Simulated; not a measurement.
# Static equation of state of cubic perovskite-type KMgH3, displaced supercell (135 atoms)

The cell holds 135 atoms: 27 K, 27 Mg and 81 H. Cell: a = 12.276 Å, b = 12.275 Å, c = 12.282 Å, α = 90.0°, β = 90.0°, γ = 90.0°. It derives from KMgH3 (cubic perovskite-type), repeated 3×3×3. The starting structure: Cubic perovskite-type KMgH3 (cell 4.025, 4.025, 4.025, 90, 90, 90), 3 x 3 x 3 conventional cells, uniaxial (z) strain +3 %; every coordinate displaced by a Gaussian of 0.02 Å.

Calculated with an electronic-structure code: Kohn-Sham DFT, RPBE, PAW (set soft_2), plane waves; cutoff 420 eV, Γ point, fixed occupations. Cell and atoms were relaxed first, to V0 = 13.709 Å³ an atom at a residual P0 = 0.023 GPa. The cell was then scaled evenly, and the atoms were relaxed at each volume.

```
volume (Å³/atom)  pressure (GPa)
          12.338               ?
          12.886           2.178
          13.297           1.024
          14.120         -0.8521
          14.531          -1.611
```

**Question.** Fit the third-order Birch–Murnaghan equation to the rows given and extrapolate to the withheld row.

**Working.**

Take the Eulerian strain f = ½[(V0/V)^(2/3) − 1] and the normalised pressure F = (P − P0) / [3f(1 + 2f)^(5/2)]. The third-order Birch–Murnaghan equation is then the line F = B0 + (3/2)B0(B′ − 4) f, so u = f and v = F.

```
      u = f  v = F (GPa)
  0.0210566      30.7727
  0.0102571      30.9260
-0.00975643      31.3905
 -0.0190506      31.4970
```

With n = 4: mean u = 6.2667e-4, mean v = 31.1466, Σ(u − ū)² = 0.0010051, Σ(u − ū)(v − v̄) = -0.019192. Slope b = -0.019192 / 0.0010051 = -19.094; intercept a = v̄ − b ū = 31.159.

So B0 = a = 31.2 GPa and B′ = 4 + 2b/(3a) = 3.59. At the withheld volume f = 0.03638, F = a + b f = 30.46 GPa, and P = P0 + 3f(1 + 2f)^(5/2) F.

Prediction at 12.338: 3.986 GPa. The run gave 3.991 GPa, so the fit is low by 0.0053 GPa (0.13 % of the value).

Among the rows given, the largest miss of the fit is at 14.531, by 0.0013 GPa (0.023 % of the range of the table).

Limits: Static cells at zero temperature; the cell shape is held. The program notes that the SCF threshold of these relaxations is loose for the stress. Only the Γ point is sampled, in a cell whose shortest periodic width is 12 Å.

Wall times in the study that this comes from, which may hold more runs than are used here (RPBE, KMgH3, 135 atoms, k-mesh 1×1×1, cutoff 420 eV), all on 4 threads of AMD EPYC 9R45 (Zen 5), shared host:

| run | runs | wall time |
| --- | --- | --- |
| SCF and DOS | 1 | 11 s |
| relaxation of atoms | 5 | 14 to 16 s each |

[Logs are printed without paths, hosts, clocks, repeated set-up lines and the standing remarks that a program may print on its own settings, such as how far it seeks lower states.]

[Hosts, paths, dates, database ids (printed as entryN), source tags and the programs' standing remarks are cut or masked in the printed files.]
